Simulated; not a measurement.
# SiC (F-43m): Bi_Si, q = −1

Wanted: the geometry of Bi_Si at charge −1 in SiC (F-43m), and the states that it brings. We take a cell of 54 host atoms with 1 Si taken out and 1 Bi put in.

Main program and level: unnamed code; plane-wave PAW DFT, r2SCAN; relaxation and single points of a defect supercell at fixed charge in a uniform background.

### Step 1. The structure

The cell holds 54 atoms: 26 Si, 27 C and 1 Bi. Its edges and angles: a = 9.242 Å, b = 9.242 Å, c = 9.242 Å, α = 60.0°, β = 60.0°, γ = 60.0°. It derives from SiC (space group F-43m). Nearest the centre at fractional (0.333, 0.667, 0.667): Bi35 at 0.00 Å, C30 at 1.89 Å, C34 at 1.89 Å, C36 at 1.89 Å, C18 at 1.89 Å, Si25 at 3.08 Å, Si23 at 3.08 Å, Si13 at 3.08 Å. The cell carries charge −1.

Known beforehand: the electronic dielectric constant, 7.06, and the static one, 10.43, computed on the host (DFPT, PBEsol, on the r2SCAN cell), and a cell off the functional's own equilibrium shifts the ionic part.

The cell's shortest repeat is 9.2 Å.

### Step 2. Relaxing the atoms, r2SCAN

Each atom starts 0.05 Å or so off its site in a random direction: a symmetric start keeps its symmetry, and would miss off-centre moves and Jahn–Teller distortions. Forces are taken on a 2×2×2 shifted mesh. The cell holds 1 electron more than the neutral one, with a uniform background that keeps it neutral on the whole.

File qm1.relax/input.yaml:

```yaml
crystal:
  lattice:
    - [0.0, 6.53488873, 6.53488873]
    - [6.53488873, 0.0, 6.53488873]
    - [6.53488873, 6.53488873, 0.0]
  atoms:
    - { symbol: Si, position: [0.0, 0.0, 0.0] }
    - { symbol: C, position: [0.08333333, 0.08333333, 0.08333333] }
    - { symbol: Si, position: [0.0, 0.0, 0.33333333] }
    - { symbol: C, position: [0.08333333, 0.08333333, 0.41666667] }
    - { symbol: Si, position: [0.0, 0.0, 0.66666667] }
    - { symbol: C, position: [0.08333333, 0.08333333, 0.75] }
    - { symbol: Si, position: [0.0, 0.33333333, 0.0] }
    - { symbol: C, position: [0.08333333, 0.41666667, 0.08333333] }
    - { symbol: Si, position: [0.0, 0.33333333, 0.33333333] }
    - { symbol: C, position: [0.08333333, 0.41666667, 0.41666667] }
    - { symbol: Si, position: [0.0, 0.33333333, 0.66666667] }
    - { symbol: C, position: [0.08333333, 0.41666667, 0.75] }
    - { symbol: Si, position: [0.0, 0.66666667, 0.0] }
    - { symbol: C, position: [0.08333333, 0.75, 0.08333333] }
    - { symbol: Si, position: [0.0, 0.66666667, 0.33333333] }
    - { symbol: C, position: [0.08333333, 0.75, 0.41666667] }
    - { symbol: Si, position: [0.0, 0.66666667, 0.66666667] }
    - { symbol: C, position: [0.08333333, 0.75, 0.75] }
    - { symbol: Si, position: [0.33333333, 0.0, 0.0] }
    - { symbol: C, position: [0.41666667, 0.08333333, 0.08333333] }
    - { symbol: Si, position: [0.33333333, 0.0, 0.33333333] }
    - { symbol: C, position: [0.41666667, 0.08333333, 0.41666667] }
    - { symbol: Si, position: [0.33333333, 0.0, 0.66666667] }
    - { symbol: C, position: [0.41666667, 0.08333333, 0.75] }
    - { symbol: Si, position: [0.33333333, 0.33333333, 0.0] }
    - { symbol: C, position: [0.41666667, 0.41666667, 0.08333333] }
    - { symbol: Si, position: [0.33333333, 0.33333333, 0.33333333] }
    - { symbol: C, position: [0.41666667, 0.41666667, 0.41666667] }
    - { symbol: Si, position: [0.33333333, 0.33333333, 0.66666667] }
    - { symbol: C, position: [0.41666667, 0.41666667, 0.75] }
    - { symbol: Si, position: [0.33333333, 0.66666667, 0.0] }
    - { symbol: C, position: [0.41666667, 0.75, 0.08333333] }
    - { symbol: Si, position: [0.33333333, 0.66666667, 0.33333333] }
    - { symbol: C, position: [0.41666667, 0.75, 0.41666667] }
    - { symbol: Bi, position: [0.33333333, 0.66666667, 0.66666667] }
    - { symbol: C, position: [0.41666667, 0.75, 0.75] }
    - { symbol: Si, position: [0.66666667, 0.0, 0.0] }
    - { symbol: C, position: [0.75, 0.08333333, 0.08333333] }
    - { symbol: Si, position: [0.66666667, 0.0, 0.33333333] }
    - { symbol: C, position: [0.75, 0.08333333, 0.41666667] }
    - { symbol: Si, position: [0.66666667, 0.0, 0.66666667] }
    - { symbol: C, position: [0.75, 0.08333333, 0.75] }
    - { symbol: Si, position: [0.66666667, 0.33333333, 0.0] }
    - { symbol: C, position: [0.75, 0.41666667, 0.08333333] }
    - { symbol: Si, position: [0.66666667, 0.33333333, 0.33333333] }
    - { symbol: C, position: [0.75, 0.41666667, 0.41666667] }
    - { symbol: Si, position: [0.66666667, 0.33333333, 0.66666667] }
    - { symbol: C, position: [0.75, 0.41666667, 0.75] }
    - { symbol: Si, position: [0.66666667, 0.66666667, 0.0] }
    - { symbol: C, position: [0.75, 0.75, 0.08333333] }
    - { symbol: Si, position: [0.66666667, 0.66666667, 0.33333333] }
    - { symbol: C, position: [0.75, 0.75, 0.41666667] }
    - { symbol: Si, position: [0.66666667, 0.66666667, 0.66666667] }
    - { symbol: C, position: [0.75, 0.75, 0.75] }
  host:
    repeats: [3, 3, 3]
    atoms:
      - { symbol: Si, position: [0.0, 0.0, 0.0] }
      - { symbol: C, position: [0.25, 0.25, 0.25] }
total_charge: -1
basis:
  ecutwfc: 500
  xc_grid: 2
hamiltonian:
  xc: r2scan
  pseudopotentials: { kind: paw, paw: { folder: soft_1 } }
kpoints:
  mp_grid: { grid: [2, 2, 2], shift: [0.5, 0.5, 0.5] }
scf:
  occupations: { method: fixed }
  max_iter: 100
output:
  forces: true
  charged_corrections:
    epsilon: 7.06
    static_epsilon: 10.43
    defect_position: [0.333333, 0.666667, 0.666667]
relax:
  f_tol: 0.02
  max_steps: 80
  random_displacement: { amplitude: 0.05, seed: 7297 }
checkpoint:
  write: "../qm1.relax.run"
  compress: false
  write_wavefunctions: true
  write_every: 100000
```

The run is started by

```console
$ dft run input.yaml --threads 4 --pin off --max-ram 7536MiB --backend cpu --events-out ev --progress --plain --runs-dir out
```

Numbers of over 12 decimals in the logs are rounded to 6 here.

Output:

```text
[... repeated set-up lines and file paths are left out, and long positions are rounded to six places ...]
Engine: dft, aarch64-unknown-linux-gnu
Pseudopotentials: kind: paw
Pseudopotential: Si, paw, valence charge 4, recommended cutoff 500 eV (meta_gga), soft_1/Si.paw
Pseudopotential: C, paw, valence charge 4, recommended cutoff 500 eV (meta_gga), soft_1/C.paw
Pseudopotential: Bi, paw, valence charge 15, recommended cutoff 500 eV (meta_gga), soft_1/Bi.paw
Functional definition: r2SCAN
  parameter k0 = 0.174
  parameter k1 = 0.065
  parameter a1 = 4.9479
  exchange = r2scan_x(k0 = k0, k1 = k1, a1 = a1)
  correlation = r2scan_c
Crystal: 54 atoms, lattice volume = 558.142 Å³
Basis set: ecut = 500 eV, 14163 PW (Γ), exchange–correlation on 144×144×144 points (8 copies of the dense FFT grid, shifted against one another)
Bands: 168, of which v1, the nominal top of the filled ones, is band 114 counted from 1 (113 counted from 0)
Symmetry: 1 space group operations
k-points: 4 of 8 (time reversal used)
Non-local potential: Si, projectors of the file, l = 0: 2, l = 1: 2, l = 2: 1
Non-local potential: C, projectors of the file, l = 0: 2, l = 1: 2, l = 2: 1
Non-local potential: Bi, projectors of the file, l = 0: 2, l = 1: 2, l = 2: 2, l = 3: 1
PAW form: soft (Blöchl's): semilocal exchange-correlation on the pseudo side does not see the compensation charge
PAW frozen core: Si, regenerated for the run's functional (the file was generated under x = pbe(κ = 0.804, μ = 0.219515), c = pbe(β = 0.066725))
PAW frozen core: C, regenerated for the run's functional (the file was generated under x = pbe(κ = 0.804, μ = 0.219515), c = pbe(β = 0.066725))
PAW frozen core: Bi, regenerated for the run's functional (the file was generated under x = pbe(κ = 0.804, μ = 0.219515), c = pbe(β = 0.066725))
PAW one-centre angular grid: Si, 302 points (default); XC on 160 Gauss nodes
PAW one-centre angular grid: C, 302 points (default); XC on 219 of its mesh's 2255 points in the sphere
PAW one-centre angular grid: Bi, 590 points (default); XC on 160 Gauss nodes
Initial density: superposition of atomic densities (chi_scale 0.1, normalization cell, long waves kept (reshape's long-wave potential 0.03 eV rms))
Initial wavefunctions: pseudopotential atomic-orbital guess
Functional: x = r2scan, c = r2scan; τ floored in thin density (d = 2e-4 eV/Å³)
SCF iter   1: F=—  HF=-35844.645069 eV  |F-HF|=—  |Δ(HF+E_count)|=         —  Δρ=1.31e-1  dr2=1.18e2  dr2_τ=1.41e1  ethr=3.10e-3  ⟨swp⟩=5.0  Hψ=2330  notcnv=0  defer=206
preconditioner: auto → Resta (q_TF=auto, 2.350 Å⁻¹)  ε∞=3.9  [insulator: Δε(μ)=0.092 eV  Ē_g=13.652 eV  n_scr=112 (ndim 8)  ℏωp=23.2 eV  f_vac=0.000  ε∞_Penn≈3.9]
SCF iter   2: F=—  HF=-35815.382771 eV  |F-HF|=—  |Δ(HF+E_count)|=    2.93e1  Δρ=4.89e-2  dr2=1.27e1  dr2_τ=1.30e0  ethr=3.10e-3  ⟨swp⟩=3.0  Hψ=1467  notcnv=0  defer=200
SCF iter   3: F=—  HF=-35815.769147 eV  |F-HF|=—  |Δ(HF+E_count)|=   3.86e-1  Δρ=1.82e-2  dr2=1.19e0  dr2_τ=4.07e-2  ethr=3.10e-3  ⟨swp⟩=2.0  Hψ=1055  notcnv=0  defer=208
SCF iter   4: F=—  HF=-35816.006725 eV  |F-HF|=—  |Δ(HF+E_count)|=   2.38e-1  Δρ=1.67e-3  dr2=1.02e-2  dr2_τ=1.39e-3  ethr=5.24e-4  ⟨swp⟩=3.0  Hψ=943  notcnv=0  defer=208
SCF iter   5: F=—  HF=-35816.008194 eV  |F-HF|=—  |Δ(HF+E_count)|=   1.47e-3  Δρ=4.38e-4  dr2=1.35e-3  dr2_τ=1.36e-4  ethr=4.48e-6  ⟨swp⟩=4.0  Hψ=1387  notcnv=0  defer=208
SCF iter   6: F=—  HF=-35816.008001 eV  |F-HF|=—  |Δ(HF+E_count)|=   1.93e-4  Δρ=1.19e-4  dr2=8.68e-5  dr2_τ=9.97e-6  ethr=5.92e-7  ⟨swp⟩=2.0  Hψ=1005  notcnv=0  defer=208
SCF iter   7: F=-35816.008010 eV  HF=-35816.008009 eV  |F-HF|=9.86e-7  |Δ(HF+E_count)|=   7.74e-6  Δρ=3.05e-5  dr2=3.85e-6  dr2_τ=2.98e-7  ethr=4.39e-9  ⟨swp⟩=5.2  Hψ=2375  notcnv=0
SCF 1 converged in 7 iterations: F = -35816.008010 eV  dr2 = 3.85e-6
  greatest PAW one-centre occupation: 0.988 electrons in one spin orbital (limit 2), on the Bi atom at site 34 (counted from 0), in its partial waves of l = 2
relax step   1: F+E_penalty+E_count = -35816.00800999 eV  Δ(F+E_penalty+E_count) = +0.000e0 eV  max|allowed force component| = 6.656e0 eV/Å  Δτ_max = 0.0000 Å  (7 SCF iters, dr2 threshold 1.00e-5 eV, accepted)
[... the SCF cycles and remarks between the steps are left out from here to the last step ...]
relax step   2: F+E_penalty+E_count = -35820.53704037 eV  Δ(F+E_penalty+E_count) = -4.529e0 eV  max|allowed force component| = 1.403e0 eV/Å  Δτ_max = 0.1962 Å  (6 SCF iters, dr2 threshold 1.00e-4 eV, accepted)
relax step   3: F+E_penalty+E_count = -35821.26253499 eV  Δ(F+E_penalty+E_count) = -7.255e-1 eV  max|allowed force component| = 1.791e-1 eV/Å  Δτ_max = 0.0733 Å  (5 SCF iters, dr2 threshold 1.00e-4 eV, accepted)
relax step   4: F+E_penalty+E_count = -35821.26951455 eV  Δ(F+E_penalty+E_count) = -6.980e-3 eV  max|allowed force component| = 1.781e-1 eV/Å  Δτ_max = 0.0343 Å  (5 SCF iters, dr2 threshold 2.01e-6 eV, accepted)
relax step   5: F+E_penalty+E_count = -35821.27290307 eV  Δ(F+E_penalty+E_count) = -3.389e-3 eV  max|allowed force component| = 2.407e-2 eV/Å  Δτ_max = 0.0145 Å  (5 SCF iters, dr2 threshold 1.98e-6 eV, accepted)
SCF iter   1: F=—  HF=-35821.273257 eV  |F-HF|=—  |Δ(HF+E_count)|=         —  Δρ=1.11e-4  dr2=8.53e-5  dr2_τ=7.51e-5  ethr=2.15e-7  ⟨swp⟩=5.0  Hψ=1324  notcnv=0  defer=208
SCF iter   2: F=—  HF=-35821.273050 eV  |F-HF|=—  |Δ(HF+E_count)|=   2.07e-4  Δρ=5.55e-5  dr2=1.73e-5  dr2_τ=2.28e-7  ethr=3.74e-8  ⟨swp⟩=2.0  Hψ=1032  notcnv=0  defer=208
SCF iter   3: F=—  HF=-35821.273047 eV  |F-HF|=—  |Δ(HF+E_count)|=   3.54e-6  Δρ=1.31e-5  dr2=8.83e-7  dr2_τ=7.21e-8  ethr=7.60e-9  ⟨swp⟩=2.0  Hψ=835  notcnv=0  defer=208
SCF iter   4: F=-35821.273047 eV  HF=-35821.273047 eV  |F-HF|=2.18e-11  |Δ(HF+E_count)|=   1.12e-7  Δρ=3.70e-6  dr2=6.91e-8  dr2_τ=6.15e-9  ethr=4.39e-11  ⟨swp⟩=5.0  Hψ=2364  notcnv=0
SCF 6 converged in 4 iterations: F = -35821.273047 eV  dr2 = 6.91e-8
relax step   6: F+E_penalty+E_count = -35821.27304690 eV  Δ(F+E_penalty+E_count) = -1.438e-4 eV  max|allowed force component| = 4.420e-3 eV/Å  Δτ_max = 0.0011 Å  (4 SCF iters, accepted)
NSCF: frozen V_eff on 4 k-points
the band table was solved once a step of the walk had ended and its energy, with any forces and stress, was formed, with the checks that follow a solve (3864 applications of the Hamiltonian). They found nothing against the state; [...]
iter 1 solved again at ethr=3.03e-11 eV; its pass at ethr=3.10e-3 eV (dr2=6.91e-8 eV) is discarded
SCF iter   1: F=—  HF=-35821.273047 eV  |F-HF|=—  |Δ(HF+E_count)|=         —  Δρ=3.70e-6  dr2=6.91e-8  dr2_τ=6.15e-9  ethr=3.03e-11  ⟨swp⟩=1.0  Hψ=1880  notcnv=0
SCF iter   2: F=-35821.273047 eV  HF=-35821.273047 eV  |F-HF|=6.29e-9  |Δ(HF+E_count)|=   8.86e-9  Δρ=2.10e-6  dr2=1.98e-8  dr2_τ=6.11e-10  ethr=3.03e-11  ⟨swp⟩=4.0  Hψ=1738  notcnv=0
SCF 7 converged in 2 iterations: F = -35821.273047 eV  dr2 = 1.98e-8
NSCF: frozen V_eff on 4 k-points
the band table was solved once a step of the walk had ended and its energy, with any forces and stress, was formed, with the checks that follow a solve (2506 applications of the Hamiltonian). They found nothing against the state; [...]
SCF converged after 2 iterations
Free energy (F): -35821.273047 eV
Harris-Foulkes:  -35821.273047 eV  (|F-HF|=6.29e-9)
Internal energy: -35821.273047 eV  (E = F + TS)
E sigma→0 (E₀):  -35821.273047 eV
Fermi energy:    12.469856 eV
--- Per-component energies (eV) ---
  E_band       = 657.710723
  E_kinetic    = 3862.747610
  E_local      = -4059.704788  (includes V_loc(G=0)·N_el)
  E_nonlocal   = 1585.747923
  E_hartree    = 1484.853742
  E_xc         = -2841.401581
  E_vxc        = -3292.338406  (∫ρ·V_xc dr)
  E_paw        = -26915.250859  (= ΣΔE_a)
  E_vpaw       = -564.674395  (= ΣTr[D̂ρ^β])
  E_aug_tail   = 0.000508  (compensation charges beyond the density's cutoff)
  E_vtau       = 156.224549  (kinetic-family band-sum trace: ∫τ·v_τ [+ j·A + Jᵃ·Aᵃ] dr)
  E_ewald      = -8936.484808
  E_core_change = -1.780794  (= ΣΔE_core)
  E_smearing   = -0.000000  (= −TS)
  E_closure    = -0.000000  (closes the sum)
  E_deformation_potential = -18.549750  (in the stress; not in F)
  Σ components = -35821.273047   (vs F -35821.273047, Δ=0.00e0)
--- Forces (eV/Å), atoms counted from 1 ---
  atom   1  Si     0.00080213     0.00228764     0.00087561
  atom   2  C     -0.00155965    -0.00169032    -0.00200360
  [... 2 atoms left out ...]
  atom   5  Si     0.00109605    -0.00339234     0.00355341
  [... 7 atoms left out ...]
  atom  13  Si     0.00069252     0.00204674    -0.00202216
  [... 4 atoms left out ...]
  atom  18  C     -0.00058044     0.00147874     0.00121916
  [... 4 atoms left out ...]
  atom  23  Si     0.00185232    -0.00152383     0.00175983
  [... 6 atoms left out ...]
  atom  30  C      0.00018651     0.00231363     0.00006910
  atom  31  Si     0.00211759     0.00222339    -0.00046704
  [... 2 atoms left out ...]
  atom  34  C      0.00050691     0.00050027     0.00264661
  atom  35  Bi    -0.00221831    -0.00137633     0.00163504
  atom  36  C     -0.00011436    -0.00119261     0.00014375
  [... 16 atoms left out ...]
  atom  53  Si    -0.00449650     0.00155783     0.00107206
  [... 1 atom left out ...]
  max |Σ_I F_I| component: 3.81e-3 eV/Å
--- Charged-cell corrections in eV (Makov–Payne, q = -1.000 e, ε = 10.430) ---
  F (periodic)     = -35821.273047  (uncorrected; the corrections below are reported, never added to it)
  E_corr1          = +0.242156  (monopole, q²α_M/2εL)
  F Makov-Payne    = -35821.030891  (F + E_corr1; no measured alignment; for a localised charge, not one spread in a band: unchecked)
  no potential alignment in this run, which stands beside a crystal: run the host's input off dft write-host-input, and read the two finished runs by dft place-levels (neither reads a slab, a wire or a sheet, whose cell leaves a vacuum)
--- Band table (eV) ---
  k-point 0: bands = ["-13.6621", "-13.6621", "-13.6533", "-13.4641", [... 160 left out ...] "18.3637", "18.7221", "18.8353", "18.8354"]
  k-point 1: bands = ["-13.6621", "-13.6621", "-13.6532", "-13.4641", [... 160 left out ...] "18.4393", "18.4621", "18.6658", "18.7192"]
  [... further k-points left out ...]
--- Relaxed structure (6 steps of the walk, 6 accepted, 0 SCFs on fresh bases) ---
  F+E_penalty+E_count = -35821.27304690 eV   max|allowed force component| = 4.420e-3 eV/Å
  atoms:
    - { symbol: Si, position: [-0.001164, 0.000162, 0.000647] }
    - { symbol: C, position: [0.082859, 0.083103, 0.083596] }
    [... 2 atoms left out ...]
    - { symbol: Si, position: [-0.006459, 0.006334, 0.666950] }
    [... 7 atoms left out ...]
    - { symbol: Si, position: [-0.006464, 0.666446, 0.006843] }
    [... 4 atoms left out ...]
    - { symbol: C, position: [0.049609, 0.761385, 0.761888] }
    [... 4 atoms left out ...]
    - { symbol: Si, position: [0.331949, 0.005707, 0.666500] }
    [... 6 atoms left out ...]
    - { symbol: C, position: [0.427317, 0.383677, 0.761884] }
    - { symbol: Si, position: [0.331945, 0.665995, 0.006213] }
    [... 2 atoms left out ...]
    - { symbol: C, position: [0.427309, 0.761376, 0.384196] }
    - { symbol: Bi, position: [0.331240, 0.665301, 0.665833] }
    - { symbol: C, position: [0.425461, 0.759517, 0.760029] }
    [... 16 atoms left out ...]
    - { symbol: Si, position: [0.671646, 0.666012, 0.666510] }
    [... 1 atom left out ...]
```

It took 4.3 min on 4 threads of Arm Neoverse N1, shared host; peak memory 2.9 GiB; 17 min of CPU time.

Step by step:

```tsv
step	energy less that of the first step (eV)	largest force component (eV/Å)
1	0.0000	6.6564
2	-4.5290	1.4026
3	-5.2545	0.1791
4	-5.2615	0.1781
5	-5.2649	0.0241
6	-5.2650	0.0044
```

The atoms that moved most (Å, from the sites as typed, ahead of the random displacement, the mean shift of all atoms taken out):

```tsv
atom	dx	dy	dz	length
C18	0.151	-0.139	-0.139	0.248
C30	-0.139	0.151	-0.139	0.248
C34	-0.139	-0.139	0.150	0.248
C36	0.126	0.126	0.126	0.219
Si25	0.006	0.042	-0.037	0.056
Si21	0.006	-0.037	0.042	0.056
Si47	-0.037	0.042	0.006	0.056
Si13	0.042	0.006	-0.037	0.056
```

The largest force component ends at 0.0044 eV/Å, within the tolerance of 0.02 eV/Å. The energy fell by 5.27 eV, counted from the randomly displaced start.

Neighbours of Bi35 at the end:

```tsv
atom	distance (Å)
C30	2.125
C18	2.125
C34	2.125
C36	2.133
Si17	3.109
Si29	3.109
Si33	3.109
Si13	3.136
Si5	3.137
Si25	3.137
Si47	3.137
Si51	3.137
Si21	3.137
Si31	3.152
Si23	3.152
Si53	3.152
```

(Continued in part 2 of 2.)

[Logs are printed without paths, hosts, clocks, repeated set-up lines and the standing remarks that a program may print on its own settings, such as how far it seeks lower states.]

[Hosts, paths, dates, database ids (printed as entryN), source tags and the programs' standing remarks are cut or masked in the printed files.]

[A defect's name tells the site on which it was built; relaxed atoms can leave that site.]

[For some hosts the program warned that the k-mesh of the response run may be too coarse for force constants and the static dielectric constant; such warnings are not shown here.]
